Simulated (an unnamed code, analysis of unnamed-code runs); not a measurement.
**Ba2ZrO4(001): segregation of F_O**

How does the energy of F_O change with depth under the (001) face of Ba2ZrO4? Model: a cell of 56 host atoms with 1 O taken out and 1 F put in, a symmetric slab with vacuum.

Program: the unnamed code. Level of theory: plane-wave PAW DFT, PBE; a slab with vacuum, neutral defects. Results are calculated unless marked as measured.

Report form: the programs' logs are mostly left out.

## Step 1: Starting point

The cell holds 56 atoms: 16 Ba, 8 Zr, 31 O and 1 F. Its edges and angles: a = 8.407 Å, b = 8.407 Å, c = 24.000 Å, α = 90.0°, β = 90.0°, γ = 90.0°. It derives from Ba2ZrO4 (space group I4/mmm), repeated 2×2×1. Vacuum lies along c. Nearest the centre at fractional (0.473, 0.486, 0.729): F8 at 0.00 Å, Zr5 at 2.08 Å, Ba1 at 2.66 Å, Ba15 at 2.79 Å, O10 at 2.90 Å, O9 at 2.96 Å, O23 at 2.97 Å, O38 at 3.03 Å.

As a file:

```xyz
56
Lattice="8.4071 0.0000 0.0000 0.0000 8.4071 0.0000 0.0000 0.0000 24.0000" Properties=species:S:1:pos:R:3
Ba    2.2435    2.0762   17.4154
Ba    4.3427    4.1791    6.5866
Ba    4.1697    4.1904   10.6270
Ba    2.0665    2.0899   13.3741
Zr    4.2189    4.1872   15.4239
Zr    2.1166    2.0849    8.5777
O     1.8728    1.9896    6.5113
F     3.9804    4.0867   17.4903
O     3.9901    2.0992   15.2985
O     2.0983    4.4113   15.3032
O     4.3146    4.3126   13.2758
O     2.2164    2.2053   10.7256
O     2.3092    4.1971    8.4543
O     4.2026    1.8870    8.4505
Ba    2.1194    6.1596   17.4146
Ba    4.2221    8.2587    6.5860
Ba    4.2088    8.4353   10.6271
Ba    2.1082    6.3324   13.3742
Zr    4.2138    8.3854   15.4237
Zr    2.1112    6.2832    8.5775
O     2.2111    6.5224    6.5111
O     4.3087    8.6299   17.4901
O     4.4120    6.2996   15.5514
O     2.1016    8.1923   15.5467
O     4.0941    8.2851   13.2758
O     1.9862    6.1873   10.7256
O     1.8876    8.4039    8.6986
O     4.1993    6.5116    8.7025
Ba    6.3230    1.9562   17.4147
Ba    8.4259    4.0551    6.5860
Ba    8.4122    4.2318   10.6270
Ba    6.3118    2.1288   13.3740
Zr    8.4172    4.1819   15.4236
Zr    6.3148    2.0797    8.5773
O     6.4148    2.3189    6.5111
O     8.5122    4.4260   17.4901
O     8.6156    2.0960   15.5513
O     6.3051    3.9888   15.5466
O     8.2975    4.0815   13.2758
O     6.1900    1.9839   10.7255
O     6.0911    4.2003    8.6985
O     8.4029    2.3081    8.7024
Ba    6.4472    6.2798   17.4155
Ba    8.5462    8.3827    6.5866
Ba    8.3731    8.3939   10.6270
Ba    6.2701    6.2935   13.3742
Zr    8.4224    8.3908   15.4240
Zr    6.3201    6.2884    8.5776
O     6.0761    6.1932    6.5113
O     8.1839    8.2903   17.4903
O     8.1937    6.3026   15.2988
O     6.3018    8.6148   15.3031
O     8.5181    8.5158   13.2759
O     6.4200    6.4087   10.7256
O     6.5128    8.4006    8.4543
O     8.4060    6.0905    8.4504
```

The cell's shortest repeat is 8.4 Å.

## Step 2: The clean slab

The slab is cut stoichiometric, symmetric and without a dipole, at the in-plane lattice of the database's bulk structure, and all its atoms relax. Miller indices refer to pymatgen's conventional standard cell, whose axes can be ordered otherwise than in the space-group symbol.

slab/input.yaml

```yaml
crystal:
  lattice:
    - [4.203543, 0.0, 0.0]
    - [0.0, 4.203543, 0.0]
    - [0.0, 0.0, 24.0]
  atoms:
    - { symbol: Ba, position: [0.5, 0.5, 0.7243454] }
    - { symbol: Ba, position: [1.0, 1.0, 0.2756546] }
    - { symbol: Ba, position: [1.0, 1.0, 0.4419154] }
    - { symbol: Ba, position: [0.5, 0.5, 0.5580846] }
    - { symbol: Zr, position: [1.0, 1.0, 0.641215] }
    - { symbol: Zr, position: [0.5, 0.5, 0.358785] }
    - { symbol: O, position: [0.5, 0.5, 0.2704517] }
    - { symbol: O, position: [1.0, 1.0, 0.7295483] }
    - { symbol: O, position: [1.0, 0.5, 0.641215] }
    - { symbol: O, position: [0.5, 1.0, 0.641215] }
    - { symbol: O, position: [1.0, 1.0, 0.5528817] }
    - { symbol: O, position: [0.5, 0.5, 0.4471183] }
    - { symbol: O, position: [0.5, 1.0, 0.358785] }
    - { symbol: O, position: [1.0, 0.5, 0.358785] }
basis:
  ecutwfc: 420
  xc_grid: 2
hamiltonian:
  xc: pbe
kpoints:
  mp_grid: { grid: [4, 4, 1] }
scf:
  occupations: { method: fermi_dirac, width: 0.01 }
  max_iter: 100
relax:
  f_tol: 0.01
  max_steps: 100
  random_displacement: { amplitude: 0.03, seed: 4894 }
output:
  forces: true
  eigenvalues: true
```

Command:

```
> dft run input.yaml --threads 8 --pin off --max-ram 15073MiB --backend cpu --events-out ev --progress --plain --runs-dir out
```

It took 40 s on 8 threads of Arm Neoverse V2, shared host; peak memory 1.4 GiB.

The steps of the relaxation:

| step | energy less that of the first step (eV) | largest force component (eV/Å) |
| --- | --- | --- |
| 1 | 0.0000 | 0.7269 |
| 2 | 0.2833 | 1.8472 |
| 3 | -0.0691 | 0.0469 |
| 4 | -0.0700 | 0.0209 |
| 5 | -0.0704 | 0.0644 |
| 6 | -0.0707 | 0.0302 |
| 7 | -0.0713 | 0.0062 |
| 8 | -0.0713 | 0.0061 |
| 9 | -0.0712 | 0.0204 |
| 10 | -0.0713 | 0.0127 |
| 11 | -0.0713 | 0.0112 |
| 12 | -0.0713 | 0.0011 |

Relaxation steps 2, 9, 11 were tried and not accepted.

The atoms that moved most (Å, from the sites as typed, ahead of the random displacement, the mean shift of all atoms taken out):

| atom | dx | dy | dz | length |
| --- | --- | --- | --- | --- |
| Ba2 | 0.000 | -0.101 | 0.008 | 0.101 |
| Ba1 | 0.005 | -0.099 | -0.008 | 0.100 |
| O7 | 0.001 | 0.092 | 0.021 | 0.094 |
| O8 | -0.005 | 0.090 | -0.021 | 0.093 |
| O12 | 0.000 | 0.030 | 0.019 | 0.035 |
| O11 | -0.002 | 0.029 | -0.019 | 0.034 |
| Zr6 | 0.000 | -0.018 | -0.022 | 0.028 |
| Zr5 | 0.001 | -0.018 | 0.022 | 0.028 |

Final coordinates:

```
Ba Zr O
1.0
     4.20354    0.00000    0.00000
     0.00000    4.20354    0.00000
     0.00000    0.00000   24.00000
Ba Zr O
4 2 8
Direct
  0.50158 0.47430 0.72404
  0.00037 0.97392 0.27601
  0.00046 0.99406 0.44265
  0.50065 0.49411 0.55740
  0.00063 0.99376 0.64215
  0.50047 0.49373 0.35791
  0.50059 0.51986 0.27134
  0.99936 0.01941 0.72871
  0.00018 0.49924 0.64190
  0.50030 0.99982 0.64217
  0.00002 0.00480 0.55213
  0.50052 0.50500 0.44793
  0.50055 0.99934 0.35816
  0.00051 0.49996 0.35789
```

With the common shift taken out, atoms move by up to 0.10 Å from the bulk-cut sites, and by up to 0.02 Å along the normal.

On a dense mesh the slab's energy differs by under 1 meV an atom, so the sampling is kept; the layers are compared at one sampling, where most of this error should cancel, which was not tested.

## Step 3: Does the supercell reconstruct?

The clean supercell is relaxed from displaced atoms, since a reconstruction that only the larger cell allows would otherwise be counted to the defect.

pristine.relax/input.yaml

```yaml
crystal:
  lattice:
    - [8.407086, 0.0, 0.0]
    - [0.0, 8.407086, 0.0]
    - [0.0, 0.0, 24.0]
  atoms:
    - { symbol: Ba, position: [0.25078965, 0.23715128, 0.72404015] }
    - { symbol: Ba, position: [0.50018622, 0.48695799, 0.27600794] }
    - { symbol: Ba, position: [0.50023069, 0.49702786, 0.44265444] }
    - { symbol: Ba, position: [0.2503238, 0.2470568, 0.55739895] }
[... 46 atom lines left out ...]
    - { symbol: O, position: [1.00008834, 0.74962225, 0.64190072] }
    - { symbol: O, position: [0.75015182, 0.99991068, 0.64216541] }
    - { symbol: O, position: [1.0000092, 1.00239883, 0.55212743] }
    - { symbol: O, position: [0.75025902, 0.7524981, 0.44792759] }
    - { symbol: O, position: [0.75027446, 0.99966882, 0.35816325] }
    - { symbol: O, position: [1.00025394, 0.74997993, 0.35788871] }
basis:
  ecutwfc: 420
  xc_grid: 2
hamiltonian:
  xc: pbe
kpoints:
  mp_grid: { grid: [2, 2, 1] }
scf:
  occupations: { method: fermi_dirac, width: 0.01 }
  max_iter: 80
output:
  forces: true
relax:
  f_tol: 0.015
  max_steps: 80
  random_displacement: { amplitude: 0.05, seed: 4903 }
```

Wall time 3.2 min (8 threads); peak memory 8.5 GiB; 25 min of CPU time.

Atoms end at most 0.30 Å from the small cell's positions: the larger cell lets the slab distort, and the defects are built on the new structure.

## Step 4: The defect, layer by layer

Each layer's defect is relaxed from random displacements. Layer 1 is shown in full.

layer1_M1.relax/input.yaml

```yaml
crystal:
  lattice:
    - [8.407086, 0.0, 0.0]
    - [0.0, 8.407086, 0.0]
    - [0.0, 0.0, 24.0]
  atoms:
    - { symbol: Ba, position: [0.266859, 0.24695864, 0.72564358] }
    - { symbol: Ba, position: [0.51654688, 0.49709111, 0.27444152] }
    - { symbol: Ba, position: [0.4959735, 0.49844152, 0.442791] }
    - { symbol: Ba, position: [0.24581028, 0.24858995, 0.55725532] }
    - { symbol: Zr, position: [0.50182603, 0.49805514, 0.64266265] }
    - { symbol: Zr, position: [0.2517656, 0.2479916, 0.35740396] }
    - { symbol: O, position: [0.22276845, 0.2366523, 0.27130421] }
    - { symbol: F, position: [0.47345946, 0.48610243, 0.72876218] }
[... 44 atom lines left out ...]
    - { symbol: O, position: [1.01320773, 1.01293604, 0.55316129] }
    - { symbol: O, position: [0.76363935, 0.76229311, 0.44690085] }
    - { symbol: O, position: [0.77468169, 0.99922777, 0.35226423] }
    - { symbol: O, position: [0.99987467, 0.7244504, 0.35210121] }
basis:
  ecutwfc: 420
  xc_grid: 2
hamiltonian:
  xc: pbe
kpoints:
  mp_grid: { grid: [2, 2, 1] }
magnetization:
  spin_polarized: true
  initial_magnetization: 1
  spin_locking: { lock_magnetization: hard }
scf:
  occupations: { method: fermi_dirac, width: 0.01 }
  max_iter: 80
output:
  forces: true
relax:
  f_tol: 0.03
  max_steps: 90
  random_displacement: { amplitude: 0.05, seed: 4895 }
```

It took 13 min on 8 threads; peak memory 13 GiB; 1.7 h of CPU time.

Step by step:

| step | energy less that of the first step (eV) | largest force component (eV/Å) |
| --- | --- | --- |
| 1 | 0.0000 | 4.1631 |
| 2 | -1.1721 | 0.8178 |
| 3 | -1.3117 | 0.8214 |
| 4 | -1.4675 | 0.2660 |
| 5 | -1.4809 | 0.1798 |
| 6 | -1.4681 | 0.2367 |
| 7 | -1.4997 | 0.0766 |
| 8 | -1.5126 | 0.0633 |
| 9 | -1.5117 | 0.1004 |
| 10 | -1.5197 | 0.0304 |
| 11 | -1.5212 | 0.0341 |
| 12 | -1.5216 | 0.0081 |

Relaxation steps 6, 9 were tried and not accepted.

The atoms that moved most (Å, from the sites as typed, ahead of the random displacement, the mean shift of all atoms taken out):

| atom | dx | dy | dz | length |
| --- | --- | --- | --- | --- |
| O21 | 0.205 | -0.223 | 0.028 | 0.304 |
| F8 | 0.221 | -0.191 | 0.080 | 0.303 |
| O35 | 0.201 | -0.217 | 0.028 | 0.297 |
| O10 | 0.031 | -0.225 | 0.182 | 0.291 |
| O23 | -0.210 | -0.029 | 0.159 | 0.265 |
| O50 | 0.228 | -0.116 | -0.020 | 0.257 |
| O24 | 0.001 | 0.211 | -0.141 | 0.254 |
| O52 | 0.006 | -0.218 | 0.107 | 0.243 |

Neighbours of F8 at the end:

| atom | distance (Å) |
| --- | --- |
| Zr5 | 2.341 |
| Ba1 | 2.797 |
| Ba29 | 2.798 |
| O9 | 2.945 |
| O10 | 2.954 |
| O38 | 2.956 |
| O23 | 3.016 |
| Ba15 | 3.290 |
| Ba43 | 3.297 |

All relaxations:

| layer | depth (Å) | moment (μB) | outcome | structures computed | largest displacement from the input (Å) | time |
| --- | --- | --- | --- | --- | --- | --- |
| 1 | 0.00 | 1 | converged | 12 | 0.30 | 13 min |
| 2 | 1.94 | 1 | converged | 12 | 0.26 | 18 min |
| 3 | 4.21 | 1 | converged | 10 | 0.30 | 13 min |

The relaxation ends 27 meV an atom lower than the displaced start, with a largest force component of 0.0081 eV/Å.

## Step 5: Energies and states

Single points on the relaxed structures give the energies, all at one sampling, and show where the defect's states lie.

layer1_M1.point.pbe/input.yaml

```yaml
crystal:
  lattice:
    - [8.407086, 0.0, 0.0]
    - [0.0, 8.407086, 0.0]
    - [0.0, 0.0, 24.0]
  atoms:
    - { symbol: Ba, position: [0.25712838, 0.23671555, 0.7246516] }
    - { symbol: Ba, position: [0.5007886, 0.51033963, 0.27332156] }
[... 2 atom lines left out ...]
    - { symbol: Zr, position: [0.50067827, 0.50052369, 0.63538214] }
[... 2 atom lines left out ...]
    - { symbol: F, position: [0.50021286, 0.46288401, 0.73204225] }
[... 1 atom line left out ...]
    - { symbol: O, position: [0.25373338, 0.49740391, 0.64518331] }
[... 4 atom lines left out ...]
    - { symbol: Ba, position: [0.23416402, 0.74946827, 0.72622039] }
[... 7 atom lines left out ...]
    - { symbol: O, position: [0.50025252, 0.74532356, 0.65455589] }
[... 32 atom lines left out ...]
    - { symbol: O, position: [1.00074867, 0.73353948, 0.34892501] }
basis:
  ecutwfc: 420
  xc_grid: 2
hamiltonian:
  xc: pbe
kpoints:
  mp_grid: { grid: [2, 2, 1] }
magnetization:
  spin_polarized: true
  initial_magnetization: 1
  spin_locking: { lock_magnetization: hard }
scf:
  occupations: { method: fermi_dirac, width: 0.01 }
  max_iter: 80
output:
  forces: true
  eigenvalues: true
  eigenstates: { localisation: true }
  populations: true
  efg: {}
checkpoint:
  write: "../layer1_M1.point.pbe.run"
  compress: false
  write_wavefunctions: false
  write_every: 100000
```

Wall time 3.2 min (8 threads); peak memory 12 GiB.

From eigenstates.tsv, first k-point; energies on the run's zero. The participation number counts the atoms that a state is spread over, of 56; bands count from 0.

| spin | band | energy (eV) | occupation | participation | largest share on | share |
| --- | --- | --- | --- | --- | --- | --- |
| down | 218 | 2.904 | 1.00 | 14.1 | O21 | 0.12 |
| down | 219 | 2.916 | 1.00 | 19.5 | O7 | 0.11 |
| down | 220 | 2.922 | 1.00 | 11.8 | O49 | 0.16 |
| down | 221 | 2.925 | 1.00 | 13.5 | O40 | 0.11 |
| down | 222 | 2.934 | 1.00 | 13.7 | O21 | 0.11 |
| down | 223 | 2.983 | 1.00 | 12.4 | O42 | 0.14 |
| down | 224 | 6.085 | 0.00 | 13.0 | F8 | 0.12 |
| down | 225 | 6.177 | 0.00 | 13.0 | Ba44 | 0.11 |
| down | 226 | 6.230 | 0.00 | 9.9 | Zr47 | 0.15 |
| down | 227 | 6.319 | 0.00 | 9.8 | Zr6 | 0.15 |
| down | 228 | 6.817 | 0.00 | 23.1 | Ba4 | 0.08 |
| up | 221 | 2.924 | 1.00 | 13.4 | O40 | 0.11 |
| up | 222 | 2.931 | 1.00 | 13.7 | O21 | 0.11 |
| up | 223 | 2.980 | 1.00 | 12.4 | O42 | 0.14 |
| up | 224 | 5.890 | 1.00 | 9.3 | F8 | 0.17 |
| up | 225 | 6.093 | 1.00 | 10.0 | Ba44 | 0.13 |
| up | 226 | 6.122 | 1.00 | 9.8 | Zr47 | 0.15 |
| up | 227 | 6.319 | 0.00 | 9.8 | Zr6 | 0.15 |
| up | 228 | 6.816 | 0.00 | 23.1 | Ba4 | 0.08 |
| up | 229 | 7.099 | 0.00 | 22.5 | Zr5 | 0.10 |
| up | 230 | 7.104 | 0.00 | 30.2 | Zr5 | 0.08 |
| up | 231 | 7.348 | 0.00 | 25.4 | Ba15 | 0.08 |

Löwdin populations of the atoms near the centre, and their excess over far atoms of the same element, which can also hold differences between inequivalent host sites (the log counts sites from 0):

| atom | distance from the centre (Å) | electrons | excess |
| --- | --- | --- | --- |
| F8 | 0.31 | 7.691 | - |
| Zr5 | 2.26 | 10.828 | 0.004 |
| O10 | 2.73 | 6.892 | -0.112 |
| Ba1 | 2.78 | 8.226 | 0.000 |
| O23 | 2.82 | 6.901 | -0.103 |
| Ba15 | 2.99 | 8.244 | 0.017 |
| O9 | 3.02 | 6.905 | -0.099 |
| O38 | 3.05 | 6.892 | -0.112 |

The atoms' spheres hold 0.12 of the 1 μB, none over 0.03 μB.

Isotropic hyperfine couplings from the contact spin densities (Fermi contact term with core polarisation, no dipolar part), the largest:

| atom | isotope | distance from the centre (Å) | contact spin density (e/Å³) | A (MHz) |
| --- | --- | --- | --- | --- |
| Ba43 | 137Ba | 3.32 | 1.16 | 86.1 |
| Ba15 | 137Ba | 2.99 | 1.10 | 81.6 |
| F8 | 19F | 0.31 | 0.119 | 74.3 |
| Ba29 | 137Ba | 3.09 | 0.877 | 65.0 |
| Ba1 | 137Ba | 2.78 | 0.827 | 61.3 |
| Ba16 | 137Ba | 11.70 | 0.615 | 45.6 |
| Ba2 | 137Ba | 10.93 | 0.613 | 45.4 |
| Ba44 | 137Ba | 12.30 | 0.611 | 45.3 |
| Ba30 | 137Ba | 11.63 | 0.605 | 44.8 |
| Zr47 | 91Zr | 6.08 | -0.121 | 7.5 |

Against the clean slab and O (O2 molecule) and F (F2 molecule):

| layer | depth (Å) | total moment (μB) | formation energy (eV) | against the deepest layer (eV) |
| --- | --- | --- | --- | --- |
| 1 | 0.00 | 1 | -0.42 | -0.22 |
| 2 | 1.94 | 1 | 0.55 | 0.75 |
| 3 | 4.21 | 1 | -0.20 | 0.00 |

## Step 6: Results

```yaml
highest_less_deepest_of_the_layers_obtained_pbe: -0.22 eV
layer_of_the_lowest_energy_pbe: 1
```

Under PBE F_O is 0.22 eV lower in layer 1 than in layer 3, 4.2 Å down, so it segregates to the surface. At 600 K the Boltzmann factor between the best layer and the deepest is about 69 a site, entropy of vibration left out. The two deepest layers differ by 0.75 eV, so it has not levelled off: the slab is too thin, or the sites are unlike. The clean slab's gap at this sampling is 2.75 eV. Limits: neutral states alone; one site a layer, which need not be the same crystallographic site in every layer, at most four layers; one defect on one side of the slab, 8.4 Å from its images and with no dipole correction; the deepest layer of so thin a slab is not yet bulk, and the thickness was not varied; the in-plane lattice is the database's, not relaxed here; no adsorbates, no temperature.

[Logs are printed without paths, hosts, clocks, repeated set-up lines and the standing remarks that a program may print on its own settings, such as how far it seeks lower states.]

[Hosts, paths, dates, database ids (printed as entryN), source tags and the programs' standing remarks are cut or masked in the printed files.]

[Maps of the electrostatic potential energy from the unnamed code leave out the sawtooth potential of an applied field or a dipole correction, so their vacuum need not be flat.]
